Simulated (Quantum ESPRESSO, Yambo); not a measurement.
# SnS2 (P-3m1): Bethe-Salpeter spectra with Yambo, part 2 of 3

Aim: follow the lowest exciton of SnS2 (P-3m1) as the mesh is refined.

Quantum ESPRESSO 7.5 and Yambo 5.3.0; PBE and many-body steps on it, plane waves. Known limits of the many-body steps: not at the basis limit; no spin-orbit coupling in some runs; coarse k mesh; bindings not settled in the k mesh.

So far. Step 4 (Screening and self-energy, 3×3×2 mesh, 117 bands …): The gap on the mesh goes from 1.87 eV to 2.76 eV, a correction of +0.89 eV. Step 5 (Empty states on the mesh, 3×3×2 mesh, 64 bands): On this mesh the gap is 1.866 eV.

## Step 7: Excitons

Light makes an electron and a hole together. The Bethe-Salpeter equation adds their screened attraction and their exchange, in a window of bands around the gap.

This step: Bethe-Salpeter equation on PBE with a scissors shift with spin-orbit coupling, plane waves, norm-conserving pseudopotentials.

The input, bse3.in:

```
optics
bss
bse
em1s
dipoles
rim_cut
RandQpts= 1000000
RandGvec= 1 RL
Chimod= "HARTREE"
BSKmod= "SEX"
BSEmod= "resonant"
BSSmod= "d"
BSENGexx= 20 Ry
BSENGBlk= 4 Ry
% BSEQptR
 1 | 1 |
%
% BSEBands
 25 | 36 |
%
% BEnRange
 0 | 5 | eV
%
% BDmRange
 0.1 | 0.1 | eV
%
BEnSteps= 101
% BLongDir
 1 | 0 | 0 |
%
% BndsRnXs
 9 | 64 |
%
NGsBlkXs= 4 Ry
% LongDrXs
 1 | 1 | 1 |
%
% KfnQP_E
 0.911 | 1.0 | 1.0 |
%
WRbsWF
FFTGvecs= 38 Ry
```

The run is started by

```console
> OMP_NUM_THREADS=2 mpirun -n 8 yambo -F bse3.in -J bse3 -C bse3 > bse3.log
```

What it wrote:

```text
 Yambo, version 5.3.0

 [02] CORE Variables Setup
 =========================

  [... cell, symmetries and grids as in the set-up ...]

  [02.05] Energies & Occupations
  ==============================

  [X] === General ===
  [X] Electronic Temperature                        :  0.000000  0.000000 [eV K]
  [X] Bosonic    Temperature                        :  0.000000  0.000000 [eV K]
  [X] Finite Temperature mode                       : no
  [X] El. density                                   :  0.50124E+24 [cm-3]
  [X] Fermi Level                                   :  7.454673 [eV]

  [X] === Gaps and Widths ===
  [X] Conduction Band Min                           :  1.865849 [eV]
  [X] Valence Band Max                              :  0.000000 [eV]
  [X] Filled Bands                                  :   34
  [X] Empty Bands                                   :   35   64
  [X] Direct Gap                                    :  1.918317 [eV]
  [X] Direct Gap localized at k                     :  1
  [X] Indirect Gap                                  :  1.865849 [eV]
  [X] Indirect Gap between kpts                     :   1   4
  [X] Last valence band width                       :  1.434278 [eV]
  [X] 1st conduction band width                     :  1.261106 [eV]

 [03] Transferred momenta grid and indexing
 ==========================================

 [BZ sampling] Q-grid is User defined and/or read from the database

 IBZ Q-points                                      :   6
 BZ  Q-points                                      :  18

 K/Q-points units:
 rlu = crystal or reduced units; cc = cartesian coordinates; iku = interal k-units

 Q [1]          [rlu]:  0.000000  0.000000  0.000000
 Q [2]          [rlu]:  0.000000  0.000000 -0.500000
 Q [3]          [rlu]:  0.71465E-16  0.33333       0.0000
 Q [4]          [rlu]:  0.71465E-16  0.33333     -0.50000
 Q [5]          [rlu]:  0.333333  0.333333  0.000000
 Q [6]          [rlu]:  0.333333  0.333333 -0.500000

  [03.01] X + BSE indexes
  =======================

   [03.01.01] Sigma indexes
   ========================

 [04] Coloumb potential Random Integration (RIM)
 ===============================================

  [04.01] RIM initialization
  ==========================

  * Diagonal components only detected *

  8 x (sBL volume)        :  0.240839 [a.u.]
  sBZ random points       :  1000000
  Points outside the sBZ  :   7994252
  RL volume               :  0.541887 [a.u.]
  Integrated volume       :  0.542276 [a.u.]

  [04.02] RIM integrals
  =====================

  Gamma point sphere radius             :  0.112856 [a.u.]
  Points outside the sphere             :   799564
  [Int_sBZ(q=0) 1/q^2]*(Vol_sBZ)^(-1/3) =:  7.694904
                                 should be <:  7.795600

  Summary of Coulomb integrals for non-metallic bands |Q|[au] RIM/Bare

  Q [1] 0.100000E-4 0.987083 * Q [2] 0.282088 0.996025
  Q [3] 0.351043 1.084584 * Q [4] 0.450339 1.046747
  Q [5] 0.608024 1.029769 * Q [6] 0.670274 1.022835

 [05] External/Internal QP corrections
 =====================================

 [QP_apply] Action to be applied: USER defined scissor

  [05.01]  QP corrections report
  ==============================

  [K+QP] === General ===
  [K+QP] Electronic Temperature                     :  0.000000  0.000000 [eV K]
  [K+QP] Bosonic    Temperature                     :  0.000000  0.000000 [eV K]
  [K+QP] Finite Temperature mode                    : no
  [K+QP] El. density                                :  0.50124E+24 [cm-3]
  [K+QP] Fermi Level                                :  0.000000 [eV]

  [K+QP] === Gaps and Widths ===
  [K+QP] Conduction Band Min                        :  2.776849 [eV]
  [K+QP] Valence Band Max                           :  0.000000 [eV]
  [K+QP] Filled Bands                               :   34
  [K+QP] Empty Bands                                :   35   64
  [K+QP] Direct Gap                                 :  2.829317 [eV]
[...]

 [11] Game Over & Game summary
```

Hardware: 8 MPI ranks of Arm Neoverse V2, shared host.

Numbers from this step:

| Property | Result |
| --- | --- |
| transitions in the window | 360 |
| direct gap of the transition levels | 2.829 eV |
| lowest state | 2.486 eV |
| first strong exciton (over a fiftieth of the strongest listed) | 2.486 eV |
| binding of the lowest state below the direct gap | 0.3435 eV |
| Coulomb term of one mesh cell | 0.3518 eV |

The binding is 0.98 times the screened Coulomb term of one mesh cell (0.35 eV), so it is not shown settled.

The lowest state lies at 2.486 eV, 0.344 eV under the direct gap.

Lines within 3 meV are set at the lowest of them, and the highest group, which the list may cut short, is left out. Exciton lines, with heights relative to the strongest:

```csv
position (eV),lines merged,"strength, relative"
2.486,3,100
2.558,6,0.2
2.598,1,0.0
2.636,3,0.0
2.657,1,0.0
2.708,2,25
2.796,2,0.0
2.811,2,23
2.839,2,0.0
```

The ε₂ has structure finer than the step of the table below, so its rows give means over 0.2 eV, whole bins alone (the curve runs from 0 to 5 eV). Peaks (eV: height): BSE 3.15: 31.8, 4.35: 48.9; no electron-hole interaction 3.35: 25.4, 4.80: 36.2.

Field along x; broadening 0.1 eV; transition window only. Limits: finite bands, cutoff and mesh; coarse k mesh; exciton not shown settled in the k mesh. ε₂ against photon energy; means over each step:

```csv
photon energy (eV),BSE,no electron-hole interaction
0.2,0.103,0.0798
0.4,0.117,0.0890
0.6,0.134,0.100
0.8,0.154,0.113
1.0,0.181,0.130
1.2,0.215,0.150
1.4,0.261,0.176
1.6,0.325,0.210
1.8,0.419,0.257
2.0,0.568,0.323
2.2,0.839,0.422
2.4,1.50,0.586
2.6,2.77,0.910
2.8,8.20,1.72
3.0,22.6,3.48
3.2,26.1,13.7
3.4,8.99,23.7
3.6,6.29,13.6
3.8,6.89,5.06
4.0,9.63,3.60
4.2,23.0,6.87
4.4,38.5,9.38
4.6,10.6,17.6
4.8,6.88,29.9
```

## Step 8: Empty states on the mesh, 6×6×4 mesh, 64 bands

This step: Quantum ESPRESSO 7.5; DFT, PBE with spin-orbit coupling, plane waves, norm-conserving pseudopotentials.

The input, pw.in:

```
&control
  calculation = 'nscf'
  prefix = 'x'
  outdir = 'o'
  pseudo_dir = 'pseudo'
/
&system
  ibrav = 0
  nat = 3
  ntyp = 2
  ecutwfc = 84.0
  nbnd = 64
  force_symmorphic = .true.
  noncolin = .true.
  lspinorb = .true.
/
&electrons
  conv_thr = 1e-9
  electron_maxstep = 80
  diago_full_acc = .true.
  diago_thr_init = 5e-6
/
ATOMIC_SPECIES
  Sn 118.71 Sn.upf
  S 32.06 S.upf
CELL_PARAMETERS angstrom
  3.6455998776 0.0000000284 0.0000000000
  -1.8227999634 3.1571820918 0.0000000000
  0.0000000000 0.0000000000 5.8934000000
ATOMIC_POSITIONS crystal
  Sn 0.0000000000 0.0000000000 0.0000000000
  S 0.3333333333 0.6666666667 0.2527495610
  S 0.6666666667 0.3333333333 0.7472504390
K_POINTS automatic
  6 6 4 0 0 0
```

The run is started by

```console
> OMP_NUM_THREADS=1 mpirun -n 16 pw.x -nk 4 -in pw.in > pw.out
```

What it wrote:

```text
[banner, memory and clock lines left out]
Program PWSCF v.7.5 starts

     Atomic positions and unit cell read from directory:
     o/x.save/

     Message from routine setup:
     using ibrav=0 with symmetry is DISCOURAGED, use correct ibrav instead

     bravais-lattice index     =            0
     lattice parameter (alat)  =       6.8892  a.u.
     unit-cell volume          =     457.7530 (a.u.)^3
     number of atoms/cell      =            3
     number of atomic types    =            2
     number of electrons       =        34.00
[...]
k = 0.0000 0.0000 0.1546 (  5918 PWs)   bands (ev):

  -121.3803-121.3803 -82.4342 -82.4342 -74.8732 -74.8732 -74.8674 -74.8674
[...]
k = 0.0000 0.0000-0.3093 (  5936 PWs)   bands (ev):

  -121.3804-121.3804 -82.4342 -82.4342 -74.8732 -74.8732 -74.8674 -74.8674
[...]
17.4033  17.4033  19.6947  19.6947  20.1608  20.1608  20.1760  20.1760
    20.2309  20.2309  20.6879  20.6879  20.7178  20.7178  22.7603  22.7603

          k =-0.0000 0.1925 0.0000 (  5917 PWs)   bands (ev):

     [... further k-points ...]

     highest occupied, lowest unoccupied level (ev):     7.4547    8.8961

     XML data file, pseudopotentials, collected wavefunctions
```

Elapsed: 11 s, on 16 MPI ranks; peak memory 1 GiB; 2.9 min of CPU time.

This step gave:

* gap: 1.441 eV
* k of the valence top: 0, 0, 0
* k of the conduction bottom: 0, -0.5, 0.25
* least direct gap: 1.889 eV
* k points computed: 24
* lowest point of the top converged band, above the valence top: 14.12 eV

On this mesh the gap is 1.441 eV.

## Step 9: Conversion and set-up

This step: Yambo 5.3.0; conversion and set-up on PBE with spin-orbit coupling, plane waves, norm-conserving pseudopotentials.

The run is started by

```console
> (cd o/x.save; p2y > p2y.log; mv SAVE ../..); yambo > setup.log
```

What it wrote:

```text
 Yambo, version 5.3.0

 [02] CORE Variables Setup
 =========================

  [02.01] Unit cells
  ==================

  Cell kind             :  HCP
  Atoms in the cell     :  Sn  S
  number of Sn atoms    :  1
  number of S  atoms    :  2

  List of atomic masses
  Mass of Sn    :  118.7100
  Mass of S     :  32.06000

  List of atomic coordinates    : [cc]
  Sn1       :  0.000000  0.000000  0.000000  order 1
  S1       : -0.313360E-7   3.97747      2.81485     order 2
  S2       :  3.444593  1.988737  8.322062  order 3

[...]
Q [ 1]         [rlu]:  0.000000  0.000000  0.000000
 Q [ 2]         [rlu]:  0.000000  0.000000  0.250000
 Q [ 3]         [rlu]:  0.000000  0.000000 -0.500000
[...]
Q [ 8]         [rlu]:  0.71465E-16  0.33333      0.25000
 Q [ 9]         [rlu]:  0.71465E-16  0.33333     -0.50000
 Q [10]         [rlu]: -0.10720E-15 -0.50000       0.0000
     [... 12 further rows ...]
 Q [23]         [rlu]:  0.71465E-16  0.33333     -0.25000
 Q [24]         [rlu]: -0.166667  0.500000 -0.250000

  [03.01] X indexes
  =================

   [03.01.01] Sigma indexes
   ========================

 [06] Game Over & Game summary
```

## Step 10: k mesh (6×6×4)

This step: Bethe-Salpeter equation on PBE with a scissors shift with spin-orbit coupling, plane waves, norm-conserving pseudopotentials.

bse5.in, as its differences from bse3.in of step 7:

```diff
@@ -18,3 +18,3 @@
 % BSEBands
- 25 | 36 |
+ 29 | 36 |
 %
```

The run is started by

```console
> OMP_NUM_THREADS=2 mpirun -n 8 yambo -F bse5.in -J bse5 -C bse5 > bse5.log
```

What it wrote:

```text
 Yambo, version 5.3.0

 [02] CORE Variables Setup
 =========================

  [... cell, symmetries and grids as in the set-up ...]

  [02.05] Energies & Occupations
  ==============================

  [X] === General ===
  [X] Electronic Temperature                        :  0.000000  0.000000 [eV K]
  [X] Bosonic    Temperature                        :  0.000000  0.000000 [eV K]
  [X] Finite Temperature mode                       : no
  [X] El. density                                   :  0.50124E+24 [cm-3]
  [X] Fermi Level                                   :  7.454673 [eV]

  [X] === Gaps and Widths ===
  [X] Conduction Band Min                           :  1.441389 [eV]
  [X] Valence Band Max                              :  0.000000 [eV]
  [X] Filled Bands                                  :   34
  [X] Empty Bands                                   :   35   64
  [X] Direct Gap                                    :  1.888531 [eV]
  [X] Direct Gap localized at k                     :  11
  [X] Indirect Gap                                  :  1.441389 [eV]
  [X] Indirect Gap between kpts                     :   1  11
  [X] Last valence band width                       :  1.434278 [eV]
  [X] 1st conduction band width                     :  1.685565 [eV]

 [03] Transferred momenta grid and indexing
 ==========================================

 [BZ sampling] Q-grid is User defined and/or read from the database

 IBZ Q-points                                      :  24
 BZ  Q-points                                      :  144

 K/Q-points units:
 rlu = crystal or reduced units; cc = cartesian coordinates; iku = interal k-units

 Q [ 1]         [rlu]:  0.000000  0.000000  0.000000
 Q [ 2]         [rlu]:  0.000000  0.000000  0.250000
[...]
X band range                                     :    9   64
  X e/h energy range                               : -1.000000 -1.000000 [eV]
  X Time ordering                                  : T
  X Hxc Kernel                                     : HARTREE
  X Drude frequency                                :  0.000000  0.000000
  X poles                                          :  100.0000 [o/o]
  RL vectors in the sum                            :  1809
  [r,Vnl] included                                 : yes
  Field direction                                  :  0.577350E-5  0.577350E-5  0.577350E-5
  BZ energy Double Grid                            : no
  BZ energy DbGd points                            : 0
  BZ Q point size factor                           : -1.000000
  X Optical Averaged directions                    : none

 [08] Bethe Salpeter Equation driver
 ===================================

  [08.01] Bethe Salpeter Equation @q1
  ===================================

   [08.01.01] Transition pre-analysis @q1
   ======================================

   [08.01.02] Transition Groups build-up @q1
   =========================================

   [BSK] Transition groups (total):   96
   [BSK] Size (resonant):  1728
   [BSK]         (total):  1728
   [BSK] N. of matrices :  1

   [08.01.03] Loading Dipoles @q1
   ==============================

   [08.01.04] Independent Particles properties @q1
   ===============================================

   ==========================================================

   [BSE] Exchange components :   699
   [BSE] Correlation components :    73   439

    [08.01.05.01] Screened interaction header I/O
    =============================================

    [08.01.05.02] Main kernel loop
    ==============================

    [08.01.05.03] Wave-Function Phases
    ==================================

    [BSE] WF phases found       :  51.73611 [o/o]

   [08.01.06] BSE solver(s) @q1
   ============================

   [SLK-Digonalization]  Pools        :  2
   [SLK-Digonalization]  BLACS grid   :  2  2

   [08.01.07] Diago Solver @q1
   ===========================

 [11] Game Over & Game summary
```

Numbers from this step:

- transitions in the window: 1728
- direct gap of the transition levels: 2.800 eV
- lowest state: 2.430 eV
- first strong exciton (over a fiftieth of the strongest listed): 2.604 eV
- binding of the lowest state below the direct gap: 0.3696 eV
- Coulomb term of one mesh cell: 0.2479 eV

The binding is 1.5 times the screened Coulomb term of one mesh cell (0.25 eV), so it is not shown settled.

The lowest state lies at 2.430 eV, 0.370 eV under the direct gap.

The window of bands is narrower than in the first exciton run, so this row is not like for like with it.

(Part 2 of 3 ends here.)

[Paths, hosts, dates, memory and timing lines, banners, echoed tables and standing remarks are left out of the program output.]

[Logs are printed without paths, hosts, clocks, repeated set-up lines and the standing remarks that a program may print on its own settings, such as how far it seeks lower states.]

[Runs of the session that timed out or met a known fault of the program may be left out.]

[Hosts, paths, dates, database ids (printed as entryN), source tags and the programs' standing remarks are cut or masked in the printed files.]
